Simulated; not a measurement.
## Bands by layer and vacuum level of the (001) face of hcp Mg (4-atom slab)

How far below the vacuum do the levels of the (001) face of hcp Mg (4-atom slab) lie, and where along the normal do they sit?

What experiments report for this system:
- Work function, clean Mg(0001) work function: 3.84 eV (clean Mg surface, quoted literature value; literature value quoted for comparison; surface orientation of the measured sample not stated explicitly). Quoted in “O adsorption and incipient oxidation of the Mg(0001) surface”, 2003, arxiv:cond-mat/0307038.
- Relaxation, expansion of first interlayer distance relative to bulk spacing: 1.7 % (clean Mg(0001), quoted literature value; literature value quoted for comparison; temperature not stated). Quoted in “O adsorption and incipient oxidation of the Mg(0001) surface”, 2003, arxiv:cond-mat/0307038.

Main program and level: unnamed code; DFT, PBEsol, plane-wave PAW, scalar-relativistic; PAW set soft_1.

### 1. Set-up

The cell holds 4 atoms: 4 Mg. Its edges and angles: a = 3.209 Å, b = 3.209 Å, c = 21.817 Å, α = 90.0°, β = 90.0°, γ = 60.0°. It derives from Mg. How the cell was made: stoichiometric; both faces alike; layers: 4. Regions: L1, 1 atom (1 Mg); L2, 1 atom (1 Mg); L3, 1 atom (1 Mg); rest, 1 atom (1 Mg). Vacuum lies along c.

### 2. Relaxation

Levels and vacuum steps follow bond lengths, so the atoms are relaxed first. 2 atoms are held to stand for the bulk.

input.yaml

```yaml
crystal:
  lattice:
    - [3.209, 0.0, 0.0]
    - [1.6045, 2.7790755207, 0.0]
    - [0.0, 0.0, 21.817124]
  atoms:
    - { symbol: Mg, position: [0.0, 0.0, 0.679151111] }
    - { symbol: Mg, position: [0.666666667, 0.666666667, 0.559717037] }
    - { symbol: Mg, position: [0.0, 0.0, 0.440282963] }
    - { symbol: Mg, position: [0.666666667, 0.666666667, 0.320848889] }
kpoints:
  mp_grid: { grid: [12, 12, 1] }
scf:
  occupations: { method: fermi_dirac, width: 0.05 }
  n_extra_bands: 8
hamiltonian:
  xc: pbesol
  pseudopotentials: { kind: paw, paw: { folder: soft_1 }, xc_functional: pbe }
output:
  forces: true
  write_potential: true
  volumetric_format: []
relax:
  f_tol: 0.03
  max_steps: 45
  constraints: [{ sites: [1, 2] }]
```

Command:

```console
$ dft run input.yaml --threads 4 --pin off --max-ram 11264MiB --backend cpu --events-out ev --progress --plain --runs-dir out
```

Numbers of over 12 decimals in the logs are rounded to 6 here.

The log of the run:

```text
scf.n_extra_bands = 8 over 20 filled bands (N_el = 40.0): the run solves 28 bands
Engine: dft, aarch64-unknown-linux-gnu
Pseudopotentials: kind: paw
Pseudopotential: Mg, paw, valence charge 10, recommended cutoff 420 eV (normal), soft_1/Mg.paw
Functional definition: PBEsol
  exchange = pbesol_x
  correlation = pbesol_c
Crystal: 4 atoms, lattice volume = 194.566 Å³
Basis set: ecut = 420 eV, 3817 PW (Γ), exchange–correlation on 48×48×300 points (8 copies of the dense FFT grid, shifted against one another)
Bands: 28, of which v1, the nominal top of the filled ones, is band 20 counted from 1 (19 counted from 0)
Symmetry: 12 space group operations
Space group: P-3m1 (ITA 164), of the structure as read, at distance tolerance 5.8e-5 Å
k-points: 19 of 144
Non-local potential: Mg, projectors of the file, l = 0: 3, l = 1: 2, l = 2: 1
PAW form: soft (Blöchl's): semilocal exchange-correlation on the pseudo side does not see the compensation charge
PAW frozen core: Mg, regenerated for the run's functional, and the local potential with it (the file was generated under x = pbe(κ = 0.804, μ = 0.219515), c = pbe(β = 0.066725))
PAW one-centre angular grid: Mg, 110 points (default); XC on 64 Gauss nodes
Initial density: superposition of atomic densities (neutral atoms: chi_scale 0, normalization atom)
Initial wavefunctions: pseudopotential atomic-orbital guess
Functional: x = pbesol(κ = 0.804, μ = 0.123457), c = pbesol(β = 0.046)
SCF iter   1: F=—  HF=-7647.701205 eV  |F-HF|=—  |Δ(HF+E_count)|=         —  Δρ=1.12e-2  dr2=1.82e0  ethr=3.10e-3  ⟨swp⟩=7.4  Hψ=2660  notcnv=0  defer=4
preconditioner: auto → LDOS  [metal: Δε(μ)=0.025 eV  Ē_g=6.147 eV  σ=0.050 eV  W_gap=0.13  n_scr=14 (ndim 8)  ℏωp=7.5 eV  f_vac=0.452  D(μ)=3.08/eV (n_scr^D=10)  β→1.0]
SCF iter   2: F=—  HF=-7647.496662 eV  |F-HF|=—  |Δ(HF+E_count)|=   2.05e-1  Δρ=3.80e-3  dr2=6.39e-2  ethr=3.10e-3  ⟨swp⟩=2.0  Hψ=793  notcnv=0  defer=33
SCF iter   3: F=—  HF=-7647.499370 eV  |F-HF|=—  |Δ(HF+E_count)|=   2.71e-3  Δρ=1.12e-3  dr2=5.40e-3  ethr=1.60e-4  ⟨swp⟩=3.1  Hψ=893  notcnv=0  defer=33
SCF iter   4: F=—  HF=-7647.498104 eV  |F-HF|=—  |Δ(HF+E_count)|=   1.27e-3  Δρ=2.59e-4  dr2=2.99e-4  ethr=1.35e-5  ⟨swp⟩=3.1  Hψ=1002  notcnv=0  defer=33
SCF iter   5: F=-7647.498069 eV  HF=-7647.498068 eV  |F-HF|=3.28e-7  |Δ(HF+E_count)|=   3.57e-5  Δρ=5.40e-5  dr2=3.64e-6  ethr=5.63e-8  ⟨swp⟩=10.2  Hψ=3691  notcnv=0
SCF 1 converged in 5 iterations: F = -7647.498069 eV  dr2 = 3.64e-6
  greatest PAW one-centre occupation: 1.000 electrons in one spin orbital (limit 2), on the Mg atom at site 2 (counted from 0), in its partial waves of l = 0
relax step   1: F+E_penalty+E_count = -7647.49806853 eV  Δ(F+E_penalty+E_count) = +0.000e0 eV  max|allowed force component| = 2.618e-2 eV/Å  Δτ_max = 0.0000 Å  (5 SCF iters, dr2 threshold 2.25e-5 eV, accepted)
Initial density: handed on by an earlier stage of this run
Initial wavefunctions: those handed on with the density
iter 1 solved again at ethr=9.12e-9 eV; its pass at ethr=3.10e-3 eV (dr2=3.65e-6 eV) is discarded
SCF iter   1: F=—  HF=-7647.498058 eV  |F-HF|=—  |Δ(HF+E_count)|=         —  Δρ=5.41e-5  dr2=3.65e-6  ethr=9.12e-9  ⟨swp⟩=1.0  Hψ=1524  notcnv=0  defer=33
preconditioner: auto → LDOS  [insulator: Δε(μ)=0.150 eV  Ē_g=5.958 eV  σ=0.050 eV  W_gap=0.63  n_scr=14 (ndim 8)  ℏωp=7.5 eV  f_vac=0.453  D(μ)=2.20/eV (n_scr^D=8)  ε∞_Penn≈2.6  β→1.0]
SCF iter   2: F=—  HF=-7647.498070 eV  |F-HF|=—  |Δ(HF+E_count)|=   1.19e-5  Δρ=1.94e-5  dr2=6.39e-7  ethr=9.12e-9  ⟨swp⟩=2.0  Hψ=881  notcnv=0  defer=33
SCF iter   3: F=-7647.498069 eV  HF=-7647.498069 eV  |F-HF|=2.45e-8  |Δ(HF+E_count)|=   2.80e-7  Δρ=5.86e-6  dr2=6.08e-8  ethr=2.50e-10  ⟨swp⟩=7.1  Hψ=3203  notcnv=0
SCF 2 converged in 3 iterations: F = -7647.498069 eV  dr2 = 6.08e-8
relax step   2: F+E_penalty+E_count = -7647.49806940 eV  Δ(F+E_penalty+E_count) = -8.706e-7 eV  max|allowed force component| = 2.612e-2 eV/Å  Δτ_max = 0.0000 Å  (3 SCF iters, accepted)
NSCF: frozen V_eff on 19 k-points
the band table was solved once a step of the walk had ended and its energy, with any forces and stress, was formed, with the checks that follow a solve (3641 applications of the Hamiltonian). They found nothing against the state; the energy, forces and stress were not computed again (output.eigenvalues in the input reference)
WARN: The output density's exchange-correlation potential varies sharply where the density is thin. Do not read a vacuum level from v_tot or v_xc, or from such a field of the output density. On a cell that repeats whose density bears no net charge and no dipole along the vacuum's axis use v_es (v_loc + v_h of the components); under efield.dipole_correction with no amplitude use v_es + v_field, which holds any externa [...]
SCF converged after 3 iterations
Free energy (F): -7647.498069 eV
Harris-Foulkes:  -7647.498069 eV  (|F-HF|=2.45e-8)
Internal energy: -7647.478959 eV  (E = F + TS)
E sigma→0 (E₀):  -7647.488514 eV
Entropy (-TS):   -0.019111 eV (-4.778 meV/atom)
Fermi energy:    0.652220 eV
--- Per-component energies (eV) ---
  E_band       = -1623.678587
  E_kinetic    = 274.825074
  E_local      = -23708.014496  (includes V_loc(G=0)·N_el)
  E_nonlocal   = 784.493159
  E_hartree    = 10664.383809
  E_xc         = -101.027215
  E_vxc        = -130.885322  (∫ρ·V_xc dr)
  E_paw        = -1161.111838  (= ΣΔE_a)
  E_vpaw       = -172.851419  (= ΣTr[D̂ρ^β])
  E_aug_tail   = -0.000579  (compensation charges beyond the density's cutoff)
  E_ewald      = 5598.737678
  E_core_change = 0.235449  (= ΣΔE_core)
  E_smearing   = -0.019111  (= −TS)
  E_closure    = -0.000000  (closes the sum)
  Σ components = -7647.498069   (vs F -7647.498069, Δ=0.00e0)
--- Forces (eV/Å), atoms counted from 1 ---
  atom   1  Mg     0.00000000     0.00000000     0.02612289
  atom   2  Mg    -0.00000000    -0.00000000    -0.03721189
  atom   3  Mg    -0.00000000     0.00000000     0.03721189
  atom   4  Mg    -0.00000000    -0.00000000    -0.02612289
  max |Σ_I F_I| component: 1.73e-17 eV/Å
--- Band table (eV; the first three rows and the last of 19) ---
  k-point 0: bands = [... 16 lower, -5.8990, -5.1265, -3.8282, -2.0630, -0.3183, 1.8785, 3.4926, 4.6409, ... 4 higher]
  k-point 1: bands = [... 16 lower, -5.7634, -4.9917, -3.6947, -1.9302, -0.1921, 2.0058, 3.6223, 4.7711, ... 4 higher]
  k-point 2: bands = [... 16 lower, -5.3578, -4.5889, -3.2956, -1.5337, 0.1866, 2.3829, 4.0063, 5.1564, ... 4 higher]
  k-point 18: bands = [... 16 lower, 0.3409, 0.3590, 0.3590, 1.0211, 1.0211, 1.0320, 2.2109, 2.8178, ... 4 higher]
--- Relaxed structure (2 steps of the walk, 2 accepted, 0 SCFs on fresh bases) ---
  F+E_penalty+E_count = -7647.49806940 eV   max|allowed force component| = 2.612e-2 eV/Å
  atoms:
    - { symbol: Mg, position: [-6.938893903907228e-18, -6.938893903907228e-18, 0.679151111] }
    - { symbol: Mg, position: [0.666667, 0.666667, 0.559717037] }
    - { symbol: Mg, position: [-6.938893903907228e-18, -6.938893903907228e-18, 0.440283] }
    - { symbol: Mg, position: [0.666667, 0.666667, 0.320848889] }
```

Wall time 2.2 s (4 threads of Arm Neoverse V2, shared host); peak memory 0.47 GiB; 6.8 s of CPU time.

No atom moved by 0.005 Å in the relaxation.

Numbers from this step:

- free energy: -7647.4981 eV
- energy at zero smearing: -7647.4885 eV
- smearing term TS: 0.01911 eV
- Fermi energy: 0.6522 eV
- symmetry operations: 12
- work function, upper face: 3.870 eV
- work function, lower face: 3.870 eV

### 3. Layer-resolved bands, DOS and potential

The main run: bands along the zone's path, each state's share in the top and middle regions, the DOS and the planar potential.

input.yaml

```yaml
crystal:
  lattice:
    - [3.209, 0.0, 0.0]
    - [1.6045, 2.7790755207, 0.0]
    - [0.0, 0.0, 21.817124]
  atoms:
    - { symbol: Mg, position: [0.0, 0.0, 0.679151111] }
    - { symbol: Mg, position: [0.6666666667, 0.6666666667, 0.559717037] }
    - { symbol: Mg, position: [0.0, 0.0, 0.440282963] }
    - { symbol: Mg, position: [0.6666666667, 0.6666666667, 0.320848889] }
kpoints:
  mp_grid: { grid: [12, 12, 1] }
scf:
  occupations: { method: fermi_dirac, width: 0.05 }
  n_extra_bands: 8
hamiltonian:
  xc: pbesol
  pseudopotentials: { kind: paw, paw: { folder: soft_1 }, xc_functional: pbe }
output:
  forces: true
  write_potential: true
  volumetric_format: []
  dos:
    projected: true
    de: 0.05
    e_range: [-30, 12]
    method: { smearing: { sigma: 0.15, scheme: gaussian } }
  eigenstates:
    kpoints:
      - [-0.33333333, 0.33333333, 0.0]
      - [-0.36666667, 0.31666667, 0.0]
      - [-0.4, 0.3, 0.0]
      - [-0.43333333, 0.28333333, 0.0]
      - [-0.46666667, 0.26666667, 0.0]
      - [0.5, 0.25, 0.0]
      # [... 40 more points ...]
      - [-0.36666667, 0.26666667, 0.0]
      - [-0.35, 0.3, 0.0]
    e_range: [-8.0, 4.0]
    unfold:
      supercell_matrix: [[1, 0, 0], [0, 1, 0], [0, 0, 1]]
      layers:
        axis: 3
        edges: [0.137507, 0.380566, 0.440283, 0.559717, 0.619434, 0.862493]
```

The log of the run:

```text
[...]
Crystal: 4 atoms, lattice volume = 194.566 Å³
Basis set: ecut = 420 eV, 3817 PW (Γ), exchange–correlation on 48×48×300 points (8 copies of the dense FFT grid, shifted against one another)
Bands: 28, of which v1, the nominal top of the filled ones, is band 20 counted from 1 (19 counted from 0)
Symmetry: 12 space group operations
[...]
k-points: 19 of 144
[...]
SCF iter   1: F=—  HF=-7647.701205 eV  |F-HF|=—  |Δ(HF+E_count)|=         —  Δρ=1.12e-2  dr2=1.82e0  ethr=3.10e-3  ⟨swp⟩=7.4  Hψ=2660  notcnv=0  defer=4
[...]
SCF iter   7: F=-7647.498069 eV  HF=-7647.498069 eV  |F-HF|=4.92e-9  |Δ(HF+E_count)|=   3.58e-9  Δρ=2.12e-6  dr2=1.87e-8  ethr=2.50e-10  ⟨swp⟩=17.9  Hψ=3951  notcnv=0
SCF 1 converged in 7 iterations: F = -7647.498069 eV  dr2 = 1.87e-8
[...]
NSCF: frozen V_eff on 48 k-points
[...]
SCF converged after 7 iterations
Free energy (F): -7647.498069 eV
[...]
Internal energy: -7647.478958 eV  (E = F + TS)
E sigma→0 (E₀):  -7647.488514 eV
Entropy (-TS):   -0.019111 eV (-4.778 meV/atom)
Fermi energy:    0.652257 eV
[...]
--- Forces (eV/Å), atoms counted from 1 ---
  atom   1  Mg     0.00000000     0.00000000     0.02613369
  atom   2  Mg     0.00000000    -0.00000000    -0.03722819
  atom   3  Mg     0.00000000     0.00000000     0.03722819
  atom   4  Mg     0.00000000    -0.00000000    -0.02613369
  max |Σ_I F_I| component: 1.39e-17 eV/Å
--- Band table (eV; the first three rows and the last of 19) ---
  k-point 0: bands = [... 16 lower, -5.8990, -5.1264, -3.8281, -2.0630, -0.3183, 1.8786, 3.4927, 4.6409, ... 4 higher]
  k-point 1: bands = [... 16 lower, -5.7633, -4.9917, -3.6947, -1.9302, -0.1921, 2.0058, 3.6223, 4.7710, ... 4 higher]
  k-point 2: bands = [... 16 lower, -5.3578, -4.5889, -3.2956, -1.5336, 0.1866, 2.3829, 4.0063, 5.1563, ... 4 higher]
  k-point 18: bands = [... 16 lower, 0.3409, 0.3591, 0.3591, 1.0211, 1.0211, 1.0320, 2.2109, 2.8178, ... 4 higher]
```

Elapsed: 3 s, on 4 threads; peak memory 0.47 GiB; 11 s of CPU time.

Reading the cycles: dr2 is the Hartree energy of the density residual (eV), the measure of convergence; HF is the Harris–Foulkes estimate of the energy, which meets the free energy F at convergence.

This step gave:

| Item | Value |
| --- | --- |
| Fermi energy | 0.6523 eV |
| zero of energy | Fermi level |
| share of occupied states in no projected shell | 0.2642 of the occupied states in the window |
| DOS at the Fermi level | 2.464 states/eV/cell |

A(k,E), total over k along the path and E. Zero: Fermi level.

Values in eV⁻¹, 12 rows by 16 columns, each cell a mean:
```
2.1 3.0 1.4 0.5 0.8 0.1 0.1 0.1 0.4 1.1 1.4 1.4 1.6 2.2 1.9 1.7
1.6 1.6 0.8 0.2 0.3 1.1 1.0 1.0 0.7 0.1 1.0 1.4 0.7 0.2 1.4 1.9
3.4 1.4 0.5 1.0 0.2 0.0 0.1 0.0 0.0 0.6 0.5 1.4 1.8 2.1 1.4 2.5
2.2 0.7 0.8 0.3 0.9 0.8 0.2 0.4 1.1 0.6 0.6 1.2 1.0 0.5 2.2 3.2
0.7 0.9 0.4 0.8 0.2 0.3 0.9 0.7 0.1 0.7 0.5 0.9 2.2 3.1 2.3 0.4
0.1 1.3 0.8 0.3 1.0 0.8 0.2 0.5 1.1 0.4 0.7 0.9 1.5 0.9 0.1 0.0
0.0 0.5 1.1 1.0 0.2 0.4 1.0 0.7 0.1 0.7 0.8 1.2 0.1 0.0 0.0 0.0
0.0 0.0 1.2 0.7 0.9 0.7 0.1 0.3 1.1 0.7 1.1 0.5 0.0 0.0 0.0 0.0
0.0 0.0 0.2 1.1 0.8 0.5 1.1 0.9 0.4 1.2 0.8 0.0 0.0 0.0 0.0 0.0
0.0 0.0 0.0 0.4 1.3 1.2 1.0 1.1 1.3 0.9 0.0 0.0 0.0 0.0 0.0 0.0
0.0 0.0 0.0 0.0 0.2 1.0 1.2 1.1 0.7 0.0 0.0 0.0 0.0 0.0 0.0 0.0
0.0 0.0 0.0 0.0 0.0 0.0 0.0 0.0 0.0 0.0 0.0 0.0 0.0 0.0 0.0 0.0
```
Columns: k along the path (Å⁻¹) from 0 to 3.09; rows upwards: E (eV) from -7.7 to 2.55.

A(k,E), top over k along the path and E. Zero: Fermi level.

Values in eV⁻¹, 12 rows by 16 columns, each cell a mean:
```
0.59 0.83 0.27 0.17 0.27 0.03 0.03 0.02 0.14 0.35 0.34 0.45 0.48 0.63 0.48 0.48
0.50 0.35 0.24 0.06 0.09 0.37 0.36 0.36 0.25 0.02 0.25 0.40 0.21 0.05 0.36 0.57
0.90 0.28 0.13 0.30 0.05 0.01 0.02 0.01 0.01 0.20 0.15 0.38 0.56 0.64 0.43 0.73
0.40 0.23 0.21 0.09 0.28 0.25 0.05 0.13 0.33 0.18 0.16 0.26 0.29 0.17 0.68 0.56
0.11 0.27 0.14 0.24 0.05 0.10 0.29 0.21 0.03 0.20 0.13 0.28 0.60 0.76 0.32 0.05
0.01 0.28 0.24 0.08 0.28 0.23 0.05 0.13 0.30 0.13 0.21 0.26 0.22 0.12 0.01 0.01
0.00 0.08 0.29 0.31 0.05 0.11 0.28 0.21 0.03 0.21 0.24 0.26 0.02 0.01 0.00 0.00
0.00 0.01 0.21 0.23 0.30 0.21 0.04 0.10 0.34 0.21 0.28 0.07 0.00 0.00 0.00 0.00
0.00 0.00 0.02 0.24 0.25 0.16 0.35 0.29 0.11 0.32 0.12 0.00 0.00 0.00 0.00 0.00
0.00 0.00 0.00 0.05 0.24 0.36 0.32 0.34 0.32 0.13 0.01 0.00 0.00 0.00 0.00 0.00
0.00 0.00 0.00 0.00 0.03 0.14 0.17 0.15 0.09 0.01 0.00 0.00 0.00 0.00 0.00 0.00
0.00 0.00 0.00 0.00 0.00 0.01 0.01 0.01 0.00 0.00 0.00 0.00 0.00 0.00 0.00 0.00
```
Columns: k along the path (Å⁻¹) from 0 to 3.09; rows upwards: E (eV) from -7.7 to 2.55.

A(k,E), middle over k along the path and E. Zero: Fermi level.

Ten even steps from '0' (0.00 eV⁻¹) to '9' (1.95 eV⁻¹), each cell a mean:
```
540340010000000001120201013113
203410001000000011011201210113
211210000111111100002020000222
014001000000000000011120001650
162100100000000000100103454012
431010010000000001000112100012
701000001100000110001210000129
110100000011111000010031111350
020110000000000000100211137400
002020001000000001002005740000
002002000110000100011011000000
000200200001110000110020000000
000110120000000001100200000000
000020002000000021001100000000
000002000231113200012000000000
000001100001110000020000000000
000000210000000000300000000000
000000022000000023000000000000
000000001310001320000000000000
000000000023432000000000000000
000000000000000000000000000000
000000000000000000000000000000
```
Columns: k along the path (Å⁻¹) from 0 to 3.09; rows upwards: E (eV) from -7.7 to 2.55.

Peaks of A(k,E) at the labelled points: for each region the eleven nearest the zero at most, each over 6 % of that point's highest, and the highest may be left out; weight and spread sum the levels within three half widths or 0.3 eV, so near peaks share levels. Peaks of the spectral function, the first 40 of 48 rows:

```
point  weight on  E (eV)  A (1/eV)  weight near the peak  rms spread of levels (eV)
    K      total    -0.3     18.68                     3                      0.009
    K      total    0.38     18.63                     3                      0.005
    K      total    1.56     6.507                     1                          0
    K      total    2.16     12.67                     2                          0
    K        top    -0.3     2.219                 0.353                      0.009
    K        top    0.38     6.238                 1.009                      0.005
    K        top    1.56     2.148                 0.331                          0
    K        top    2.16     3.453                 0.545                          0
    K     middle    -0.3     7.925                 1.279                      0.008
    K     middle    0.38     1.063                 0.164                      0.005
    K     middle    1.56     1.933                 0.297                          0
    K     middle    2.16     4.491                 0.711                          0
    Γ      total   -6.56     6.207                     1                          0
    Γ      total   -5.78     6.401                     1                          0
    Γ      total   -4.48     6.386                     1                          0
    Γ      total   -2.72     6.325                     1                          0
    Γ      total   -0.98      6.16                     1                          0
    Γ      total    1.22      6.28                     1                          0
    Γ        top   -6.56     0.812                  0.13                          0
    Γ        top   -5.78     2.004                 0.314                          0
    Γ        top   -4.48     2.037                 0.319                          0
    Γ        top   -2.72      1.78                 0.281                          0
    Γ        top   -0.98      1.91                  0.31                          0
    Γ        top    1.22     2.167                 0.345                          0
    Γ     middle   -6.56     2.564                 0.415                          0
    Γ     middle   -5.78     0.375                 0.057                          0
    Γ     middle   -4.48     2.075                 0.325                          0
    Γ     middle   -2.72     0.975                 0.154                          0
    Γ     middle   -0.98     1.036                 0.168                          0
    Γ     middle    1.22     1.227                 0.195                          0
    M      total    -1.8     12.04                     2                      0.009
    M      total    -1.1     9.361                     2                      0.031
    M      total    0.24     7.223                     2                      0.066
    M      total    0.36     7.141                     2                      0.066
    M      total    1.88     6.595                     2                      0.131
    M      total    2.14      6.55                     2                      0.131
    M        top    -1.8      1.51                 0.249                      0.009
    M        top    -1.1     3.007                 0.645                      0.031
    M        top    0.24     2.256                 0.613                      0.066
    M        top    0.36     2.143                 0.613                      0.066
```

[end of part 1 of 2]

[Logs are printed without paths, hosts, clocks, repeated set-up lines and the standing remarks that a program may print on its own settings, such as how far it seeks lower states.]

[Hosts, paths, dates, database ids (printed as entryN), source tags and the programs' standing remarks are cut or masked in the printed files.]

[Maps of the electrostatic potential energy from the program leave out the sawtooth potential of an applied field or a dipole correction, so their vacuum need not be flat; work functions include it.]
